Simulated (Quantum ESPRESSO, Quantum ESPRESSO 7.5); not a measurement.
# Ag(111) under a row of overlayers

Wanted: work-function changes of Ag(111) along a row of adsorbates.

Program: Quantum ESPRESSO 7.5. Level of theory: plane-wave DFT, LDA, GBRV ultrasoft pseudopotentials (geometry by pw.x at PBE, GBRV ultrasoft). Results are calculated unless marked as measured.

The experiments to compare with:

For Ag (clean (111) face), “Anisotropic work function of elemental crystals” (2019, arxiv:1902.07811) quotes earlier work: work function (clean (111) face) 4.53 eV.

Report form: the programs' logs are mostly left out.

## Step 1: The starting structure

The cell holds 5 atoms: 5 Ag. Cell: a = 2.892 Å, b = 2.892 Å, c = 25.445 Å, α = 90.0°, β = 90.0°, γ = 60.0°. It derives from Ag. Vacuum lies along c.

This is the clean slab. Each overlayer is one atom a surface cell, set on the fcc site and held there by symmetry.

## Step 2: Relaxation with pw.x, clean face, with nosym = False

A first try, with the settings that serve most slabs.

File clean.relax.try.in:

```
&control
  prefix = 'clean.relax'
  outdir = './out'
  pseudo_dir = './pseudo'
  nstep = 40
  forc_conv_thr = 0.001
  calculation = 'relax'
/
&system
  ibrav = 0
  nat = 5
  ntyp = 1
  ecutwfc = 40
  ecutrho = 200
  occupations = 'smearing'
  smearing = 'mv'
  degauss = 0.02
/
&electrons
  conv_thr = 1e-07
  mixing_beta = 0.4
  electron_maxstep = 120
  mixing_mode = 'local-TF'
/
&ions
/
ATOMIC_SPECIES
  Ag  107.8682  ag_pbe_v1.4.uspp.F.UPF
CELL_PARAMETERS angstrom
  2.89206673505298 0.00000000000000 0.00000000000000
  1.44603336752649 2.50460326199580 0.00000000000000
  0.00000000000000 0.00000000000000 25.44545040394228
ATOMIC_POSITIONS crystal
  Ag  0.666666666700 0.666666666700 0.314398050457 0 0 0
  Ag  0.000000000000 0.000000000000 0.407199025229 0 0 0
  Ag  0.333333333300 0.333333333300 0.500000000000 0 0 0
  Ag  0.666666666700 0.666666666700 0.592800974771
  Ag  0.000000000000 0.000000000000 0.685601949543
K_POINTS automatic
  12 12 1 0 0 0
```

On the command line:

```bash
$ OMP_NUM_THREADS=1 mpirun -n 4 pw.x -nk 4 -in clean.relax.try.in > clean.relax.try.out
```

Elapsed: 53 s, on 4 MPI ranks of Arm Neoverse V1, shared host; peak memory 0.51 GiB.

This try failed: “checkallsym (1): some of the original symmetry operations not satisfied”.

The message: “checkallsym (1): some of the original symmetry operations not satisfied”. The slab starts symmetric, and holding atoms on one side alone breaks that symmetry at the first step; without symmetry the check falls away, at the price of more k points.

## Step 3: Relaxing the ions, clean face

The run is repeated without symmetry.

The upper layers and the overlayer are relaxed in a plain periodic cell; the small field of the images is left in for this step. Atoms flagged 0 0 0 are held.

clean.relax.in, as its differences from the input of step 2:

```diff
@@ -17,2 +17,3 @@
   degauss = 0.02
+  nosym = .true.
 /
```

On the command line:

```bash
$ OMP_NUM_THREADS=1 mpirun -n 4 pw.x -nk 4 -in clean.relax.in > clean.relax.out
```

Elapsed: 26 min, on 4 MPI ranks; peak memory 0.87 GiB; 1.7 h of CPU time.

The steps of the relaxation:

| step | energy less that of the first step (eV) | largest force (eV/Å) |
| --- | --- | --- |
| 1 | 0.0000 | 0.1708 |
| 2 | -0.0006 | 0.1545 |
| 3 | -0.0012 | 0.1447 |
| 4 | -0.0020 | 0.1260 |
| 5 | -0.0030 | 0.1008 |
| 6 | -0.0041 | 0.0696 |
| 7 | -0.0051 | 0.1090 |
| 8 | -0.0058 | 0.1321 |
| 9 | -0.0063 | 0.1322 |
| 10 | -0.0071 | 0.1108 |
| 11 | -0.0081 | 0.0514 |
| 12 | -0.0083 | 0.0132 |

The atoms that moved most (Å):

| atom | dx | dy | dz | length |
| --- | --- | --- | --- | --- |
| Ag5 | 0.000 | 0.000 | 0.120 | 0.120 |
| Ag4 | 0.000 | 0.000 | 0.045 | 0.045 |

The relaxed structure:

```xyz
5
Lattice="2.8921 0.0000 0.0000 1.4460 2.5046 0.0000 0.0000 0.0000 25.4455" Properties=species:S:1:pos:R:3
Ag    2.8921    1.6697    8.0000
Ag    0.0000    0.0000   10.3614
Ag    1.4460    0.8349   12.7227
Ag    2.8921    1.6697   15.1289
Ag    0.0000    0.0000   17.5654
```

The relaxation lowers the energy by 2 meV an atom. On the free atoms the largest force ends at 0.013 eV/Å.

Read from the output:

```
free energy  : -20109.9331 eV
Fermi energy : 5.629 eV
```

## Step 4: SCF with pw.x, clean face

Open boundaries by another road: assume_isolated = 'esm' with bc1, the slab centred on z = 0.

Level of this step: plane-wave DFT, LDA, GBRV ultrasoft pseudopotentials (Quantum ESPRESSO 7.5).

File clean.esm.in:

```
&control
  prefix = 'clean.esm'
  outdir = './out'
  pseudo_dir = './pseudo'
  calculation = 'scf'
  tprnfor = .true.
/
&system
  ibrav = 0
  nat = 5
  ntyp = 1
  ecutwfc = 40
  ecutrho = 200
  occupations = 'smearing'
  smearing = 'mv'
  degauss = 0.02
  assume_isolated = 'esm'
  esm_bc = 'bc1'
/
&electrons
  conv_thr = 1e-07
  mixing_beta = 0.4
  electron_maxstep = 120
  mixing_mode = 'local-TF'
/
ATOMIC_SPECIES
  Ag  107.8682  ag_lda_v1.4.uspp.F.UPF
CELL_PARAMETERS angstrom
  2.89206673505298 0.00000000000000 0.00000000000000
  1.44603336752649 2.50460326199580 0.00000000000000
  0.00000000000000 0.00000000000000 25.44545040394228
ATOMIC_POSITIONS crystal
  Ag  0.666666666700 0.666666666700 -0.187959337700
  Ag  0.000000000000 0.000000000000 -0.095158363000
  Ag  0.333333333300 0.333333333300 -0.002357388200
  Ag  0.666666602000 0.666666409100 0.092203321900
  Ag  -0.000000038000 0.000000032600 0.187959337700
K_POINTS automatic
  12 12 1 0 0 0
```

On the command line:

```bash
$ OMP_NUM_THREADS=1 mpirun -n 4 pw.x -nk 4 -in clean.esm.in > clean.esm.out
```

It took 2.3 min on 4 MPI ranks; peak memory 0.51 GiB; 9.3 min of CPU time.

This step gave:

- free energy: -20115.2489 eV
- Fermi energy: -4.931 eV
- vacuum line at the lower end of the cell, over the Fermi level: 4.908 eV
- vacuum line at the upper end of the cell, over the Fermi level: 4.955 eV

Electrostatic potential energy of an electron; zero at the Fermi level. Potential energy, planar mean against z:

z (Å), potential energy, planar mean (eV) and a bar from the least value:
```
    -12.5        4.9 ##############################
    -12.0        4.9 ##############################
    -11.5        4.9 ##############################
    -11.0        4.9 ##############################
    -10.5        4.9 ##############################
    -10.0        4.9 ##############################
     -9.5        4.9 ##############################
     -9.0        4.9 ##############################
     -8.5        4.9 ##############################
     -8.0        4.9 ##############################
     -7.5        4.9 ##############################
     -7.0        4.8 ##############################
     -6.5        4.4 #############################
     -6.0        3.0 ############################
     -5.5       -3.0 #####################
     -5.0      -18.9 ###
     -4.5      -16.9 ######
     -4.0       -1.8 ######################
     -3.5        1.0 ##########################
     -3.0       -6.8 #################
     -2.5      -21.9 
     -2.0      -12.0 ###########
     -1.5        0.0 ########################
     -1.0        0.2 #########################
     -0.5      -11.3 ############
      0.0      -22.0 
      0.5       -7.3 ################
      1.0        1.2 ##########################
      1.5       -0.8 ########################
      2.0      -14.7 ########
      2.5      -20.7 #
      3.0       -4.7 ###################
      3.5        1.6 ##########################
      4.0       -1.7 #######################
      4.5      -16.9 ######
      5.0      -18.9 ###
      5.5       -2.9 #####################
      6.0        3.0 ############################
      6.5        4.4 #############################
      7.0        4.8 ##############################
      7.5        4.9 ##############################
      8.0        4.9 ##############################
      8.5        5.0 ##############################
      9.0        5.0 ##############################
      9.5        5.0 ##############################
     10.0        5.0 ##############################
     10.5        5.0 ##############################
     11.0        5.0 ##############################
     11.5        5.0 ##############################
     12.0        5.0 ##############################
     12.5        5.0 ##############################
```

The vacuum levels are read from the outermost 0.7 Å of the cell on either side.

The run needed 26 iterations to bring the estimated error under 1e-07 Ry; the largest force on any atom, held or free, is 0.50 eV/Å.

Inside the slab this potential holds the local part of the pseudopotentials, which can be repulsive at the nuclei; only its value in the vacuum has a meaning of its own.

## Step 5: Projected density of states, clean face

Projections on atomic orbitals tell which layers and orbitals hold the states near the zero of energy.

File clean.pdos.in:

```
&projwfc
  prefix = 'clean.esm'
  outdir = './out'
  filpdos = 'clean.pdos'
  Emin = -12.931
  Emax = -0.931
  DeltaE = 0.1
  ngauss = 0
  degauss = 0.01
/
```

On the command line:

```bash
$ OMP_NUM_THREADS=1 mpirun -n 4 projwfc.x -in clean.pdos.in > clean.pdos.out
```

Wall time 1.4 s (4 MPI ranks); peak memory 0.09 GiB; 5.8 s of CPU time.

Numbers from this step:

* spilling of the projection: 3.00e-4

Projected DOS an atom over height of the atomic layer and energy from the Fermi level. Columns are the atomic layers from the bottom up.

Ten even steps from '_' (0.00 states/eV) to '@' (4.16 states/eV), each cell a mean:
```
..__..__..
__________
__________
__________
__________
__________
__________
__________
__________
====++====
%%##**##@@
@@++##**@@
%%++****@@
%%%%%%%%##
**********
++**==##++
==%%####--
..----::__
__________
__________
__________
__________
```
Columns: height of the atomic layer (Å) from -4.78 to 4.78; rows upwards: energy from the Fermi level (eV) from -8.00 to 1.40.

The atomic orbitals miss 0.0 % of the occupied states; for empty states the projections can miss much more.

## Step 6: Relaxation with pw.x, F overlayer

Level of this step: plane-wave DFT, PBE, GBRV ultrasoft pseudopotentials (Quantum ESPRESSO 7.5).

System of this step: Ag(111), 5 layers, one monolayer of F on fcc sites. The cell holds 6 atoms: 5 Ag and 1 F. Cell: a = 2.892 Å, b = 2.892 Å, c = 28.445 Å, α = 90.0°, β = 90.0°, γ = 60.0°. It derives from Ag. Vacuum lies along c.

File F.relax.in:

```
&control
  prefix = 'F.relax'
  outdir = './out'
  pseudo_dir = './pseudo'
  nstep = 40
  forc_conv_thr = 0.001
  calculation = 'relax'
/
&system
  ibrav = 0
  nat = 6
  ntyp = 2
  ecutwfc = 40
  ecutrho = 200
  occupations = 'smearing'
  smearing = 'mv'
  degauss = 0.02
/
&electrons
  conv_thr = 1e-07
  mixing_beta = 0.4
  electron_maxstep = 120
  mixing_mode = 'local-TF'
/
&ions
/
ATOMIC_SPECIES
  Ag  107.8682  ag_pbe_v1.4.uspp.F.UPF
  F   18.9984  f_pbe_v1.4.uspp.F.UPF
CELL_PARAMETERS angstrom
  2.89206673505298 0.00000000000000 0.00000000000000
  1.44603336752649 2.50460326199580 0.00000000000000
  0.00000000000000 0.00000000000000 28.44545040394228
ATOMIC_POSITIONS crystal
  Ag  0.666666666700 0.666666666700 0.291786555746 0 0 0
  Ag  0.000000000000 0.000000000000 0.374800273843 0 0 0
  Ag  0.333333333300 0.333333333300 0.457813991940 0 0 0
  Ag  0.666666666700 0.666666666700 0.540827710038
  Ag  0.000000000000 0.000000000000 0.623841428135
  F   0.333333333333 0.333333333333 0.663806708095
K_POINTS automatic
  12 12 1 0 0 0
```

On the command line:

```bash
$ OMP_NUM_THREADS=1 mpirun -n 4 pw.x -nk 4 -in F.relax.in > F.relax.out
```

The job ended after 15 min (4 MPI ranks; peak memory 0.72 GiB).

The steps of the relaxation:

| step | energy less that of the first step (eV) | largest force (eV/Å) |
| --- | --- | --- |
| 1 | 0.0000 | 4.7529 |
| 2 | -0.6052 | 1.7184 |
| 3 | -0.6959 | 0.4831 |
| 4 | -0.7042 | 0.2766 |
| 5 | -0.7115 | 0.3327 |
| 6 | -0.7157 | 0.2786 |
| 7 | -0.7180 | 0.1565 |
| 8 | -0.7196 | 0.1925 |
| 9 | -0.7214 | 0.2153 |
| 10 | -0.7243 | 0.2217 |
| 11 | -0.7285 | 0.2000 |
| 12 | -0.7335 | 0.1987 |
| 13 | -0.7359 | 0.1174 |
| 14 | -0.7364 | 0.0444 |
| 15 | -0.7365 | 0.0047 |

The atoms that moved most (Å):

| atom | dx | dy | dz | length |
| --- | --- | --- | --- | --- |
| F6 | 0.000 | 0.000 | 0.365 | 0.365 |
| Ag4 | 0.000 | 0.000 | 0.055 | 0.055 |
| Ag5 | 0.000 | 0.000 | 0.023 | 0.023 |

The relaxed structure:

```cif
data_structure
_symmetry_space_group_name_H-M 'P 1'
_symmetry_Int_Tables_number 1
_cell_length_a 2.8921
_cell_length_b 2.8921
_cell_length_c 28.4455
_cell_angle_alpha 90.000
_cell_angle_beta 90.000
_cell_angle_gamma 60.000
_cell_volume 206.04
loop_
_atom_site_label
_atom_site_type_symbol
_atom_site_fract_x
_atom_site_fract_y
_atom_site_fract_z
_atom_site_occupancy
Ag1 Ag 0.66667 0.66667 0.29179 1
Ag2 Ag 0.00000 0.00000 0.37480 1
Ag3 Ag 0.33333 0.33333 0.45781 1
Ag4 Ag 0.66667 0.66667 0.54274 1
Ag5 Ag 0.00000 0.00000 0.62465 1
F6 F 0.33333 0.33333 0.67663 1
```

The relaxation lowers the energy by 123 meV an atom. On the free atoms the largest force ends at 0.005 eV/Å.

This step gave:

```
free energy  : -20770.8984 eV
Fermi energy : 3.306 eV
```

## Step 7: Self-consistent run, F overlayer

Level of this step: plane-wave DFT, LDA, GBRV ultrasoft pseudopotentials (Quantum ESPRESSO 7.5).

File F.esm.in:

```
&control
  prefix = 'F.esm'
  outdir = './out'
  pseudo_dir = './pseudo'
  calculation = 'scf'
  tprnfor = .true.
/
&system
  ibrav = 0
  nat = 6
  ntyp = 2
  ecutwfc = 40
  ecutrho = 200
  occupations = 'smearing'
  smearing = 'mv'
  degauss = 0.02
  assume_isolated = 'esm'
  esm_bc = 'bc1'
/
&electrons
  conv_thr = 1e-07
  mixing_beta = 0.4
  electron_maxstep = 120
  mixing_mode = 'local-TF'
/
ATOMIC_SPECIES
  Ag  107.8682  ag_lda_v1.4.uspp.F.UPF
  F   18.9984  f_lda_v1.4.uspp.F.UPF
CELL_PARAMETERS angstrom
  2.89206673505298 0.00000000000000 0.00000000000000
  1.44603336752649 2.50460326199580 0.00000000000000
  0.00000000000000 0.00000000000000 28.44545040394228
ATOMIC_POSITIONS crystal
  Ag  0.666666666700 0.666666666700 -0.192421317300
  Ag  0.000000000000 0.000000000000 -0.109407599200
  Ag  0.333333333300 0.333333333300 -0.026393881100
  Ag  0.666666666700 0.666666666700 0.058536631500
  Ag  0.000000000000 0.000000000000 0.140438199100
  F   0.333333333300 0.333333333300 0.192421317300
K_POINTS automatic
  12 12 1 0 0 0
```

On the command line:

```bash
$ OMP_NUM_THREADS=1 mpirun -n 4 pw.x -nk 4 -in F.esm.in > F.esm.out
```

Run time: 3.1 min. Hardware: 4 MPI ranks; peak memory 0.65 GiB; 12 min of CPU time.

Numbers from this step:

| Property | Result |
| --- | --- |
| free energy | -20775.5363 eV |
| Fermi energy | -7.496 eV |
| vacuum line at the lower end of the cell, over the Fermi level | 4.833 eV |
| vacuum line at the upper end of the cell, over the Fermi level | 10.16 eV |

The potential energy, planar mean oscillates, so the rows of the table below give means over windows of 2.34 Å about each position, cut where the curve ends. Its maxima inside the range that stand out by 2 % of the span (Å: eV): -4.3: 1.23, -1.9: 1.22, 0.5: 1.62, 2.8: 1.67, 4.9: 0.921. Its minima: -5.5: -22.3, -3.2: -22.3, -0.7: -22.2, 1.6: -22.3, 4.0: -21.4, 5.4: -2.31.

Electrostatic potential energy of an electron; zero at the Fermi level. Potential energy, planar mean against z; means over each step:

| z (Å) | potential energy, planar mean (eV) |
| --- | --- |
| -12.99 | 4.83 |
| -10.65 | 4.83 |
| -8.31 | 4.74 |
| -5.97 | -7.51 |
| -3.63 | -8.51 |
| -1.29 | -8.46 |
| 1.05 | -8.15 |
| 3.39 | -7.81 |
| 5.73 | 3.61 |
| 8.07 | 10.2 |
| 10.41 | 10.2 |
| 12.75 | 10.2 |

The covered face stands at 10.16 eV against 4.95 eV when clean.

Inside the slab this potential holds the local part of the pseudopotentials, which can be repulsive at the nuclei; only its value in the vacuum has a meaning of its own.

## Step 8: Projected density of states, F overlayer

File F.pdos.in:

```
&projwfc
  prefix = 'F.esm'
  outdir = './out'
  filpdos = 'F.pdos'
  Emin = -15.496
  Emax = -3.496
  DeltaE = 0.1
  ngauss = 0
  degauss = 0.01
/
```

On the command line:

```bash
$ OMP_NUM_THREADS=1 mpirun -n 4 projwfc.x -in F.pdos.in > F.pdos.out
```

It took 1.6 s on 4 MPI ranks; peak memory 0.09 GiB.

This step gave:

- spilling of the projection: 4.00e-4

Projected DOS an atom over height of the atomic layer and energy from the Fermi level. Columns are the atomic layers from the bottom up.

Ten even steps from '0' (0.00 states/eV) to '9' (3.96 states/eV), each cell a mean:
```
000000
000000
100100
000012
000047
000012
000133
000031
000141
333582
987662
968651
956862
888862
677741
565830
587600
143100
000000
000000
000000
000000
```
Columns: height of the atomic layer (Å) from -5.47 to 5.47 (not evenly spaced); rows upwards: energy from the Fermi level (eV) from -8.00 to 1.50.

The atomic orbitals miss 0.0 % of the occupied states; for empty states the projections can miss much more.

## Step 9: Relaxing the ions, Cl overlayer

Level of this step: plane-wave DFT, PBE, GBRV ultrasoft pseudopotentials (Quantum ESPRESSO 7.5).

System of this step: Ag(111), 5 layers, one monolayer of Cl on fcc sites. The cell holds 6 atoms: 5 Ag and 1 Cl. Cell: a = 2.892 Å, b = 2.892 Å, c = 28.445 Å, α = 90.0°, β = 90.0°, γ = 60.0°. It derives from Ag. Vacuum lies along c.

File Cl.relax.in:

```
&control
  prefix = 'Cl.relax'
  outdir = './out'
  pseudo_dir = './pseudo'
  nstep = 40
  forc_conv_thr = 0.001
  calculation = 'relax'
/
&system
  ibrav = 0
  nat = 6
  ntyp = 2
  ecutwfc = 40
  ecutrho = 200
  occupations = 'smearing'
  smearing = 'mv'
  degauss = 0.02
/
&electrons
  conv_thr = 1e-07
  mixing_beta = 0.4
  electron_maxstep = 120
  mixing_mode = 'local-TF'
/
&ions
/
ATOMIC_SPECIES
  Ag  107.8682  ag_pbe_v1.4.uspp.F.UPF
  Cl  35.4500  cl_pbe_v1.4.uspp.F.UPF
CELL_PARAMETERS angstrom
  2.89206673505298 0.00000000000000 0.00000000000000
  1.44603336752649 2.50460326199580 0.00000000000000
  0.00000000000000 0.00000000000000 28.44545040394228
ATOMIC_POSITIONS crystal
  Ag  0.666666666700 0.666666666700 0.291786555746 0 0 0
  Ag  0.000000000000 0.000000000000 0.374800273843 0 0 0
  Ag  0.333333333300 0.333333333300 0.457813991940 0 0 0
  Ag  0.666666666700 0.666666666700 0.540827710038
  Ag  0.000000000000 0.000000000000 0.623841428135
  Cl  0.333333333333 0.333333333333 0.687828208207
K_POINTS automatic
  12 12 1 0 0 0
```

On the command line:

```bash
$ OMP_NUM_THREADS=1 mpirun -n 4 pw.x -nk 4 -in Cl.relax.in > Cl.relax.out
```

Run time: 14 min. Hardware: 4 MPI ranks; peak memory 0.68 GiB; 57 min of CPU time.

Relaxation path:

| step | energy less that of the first step (eV) | largest force (eV/Å) |
| --- | --- | --- |
| 1 | 0.0000 | 2.0198 |
| 2 | -0.1249 | 1.3770 |
| 3 | -0.2030 | 0.8646 |
| 4 | -0.2504 | 0.3870 |
| 5 | -0.2616 | 0.2992 |
| 6 | -0.2698 | 0.3494 |
| 7 | -0.2750 | 0.3036 |
| 8 | -0.2796 | 0.2043 |
| 9 | -0.2841 | 0.2968 |
| 10 | -0.2886 | 0.3370 |
| 11 | -0.2945 | 0.3201 |
| 12 | -0.3017 | 0.2624 |
| 13 | -0.3098 | 0.1689 |
| 14 | -0.3133 | 0.0772 |
| 15 | -0.3139 | 0.0215 |

The atoms that moved most (Å):

| atom | dx | dy | dz | length |
| --- | --- | --- | --- | --- |
| Cl6 | 0.000 | 0.000 | 0.487 | 0.487 |
| Ag5 | 0.000 | 0.000 | 0.107 | 0.107 |
| Ag4 | 0.000 | 0.000 | 0.065 | 0.065 |

Final coordinates:

```xyz
6
Lattice="2.8921 0.0000 0.0000 1.4460 2.5046 0.0000 0.0000 0.0000 28.4455" Properties=species:S:1:pos:R:3
Ag    2.8921    1.6697    8.3000
Ag    0.0000    0.0000   10.6614
Ag    1.4460    0.8349   13.0227
Ag    2.8921    1.6697   15.4493
Ag    0.0000    0.0000   17.8527
Cl    1.4460    0.8349   20.0526
```

The relaxation lowers the energy by 52 meV an atom. On the free atoms the largest force ends at 0.022 eV/Å.

Read from the output:

```
free energy  : -20562.9051 eV
Fermi energy : 5.069 eV
```

(Part 1 of 2 ends here.)

[Logs are printed without paths, hosts, clocks, repeated set-up lines and the standing remarks that a program may print on its own settings, such as how far it seeks lower states.]

[Hosts, paths, dates, database ids (printed as entryN), source tags and the programs' standing remarks are cut or masked in the printed files.]

[Maps of the electrostatic potential energy from the unnamed code leave out the sawtooth potential of an applied field or a dipole correction, so their vacuum need not be flat; planar profiles and work functions include it.]
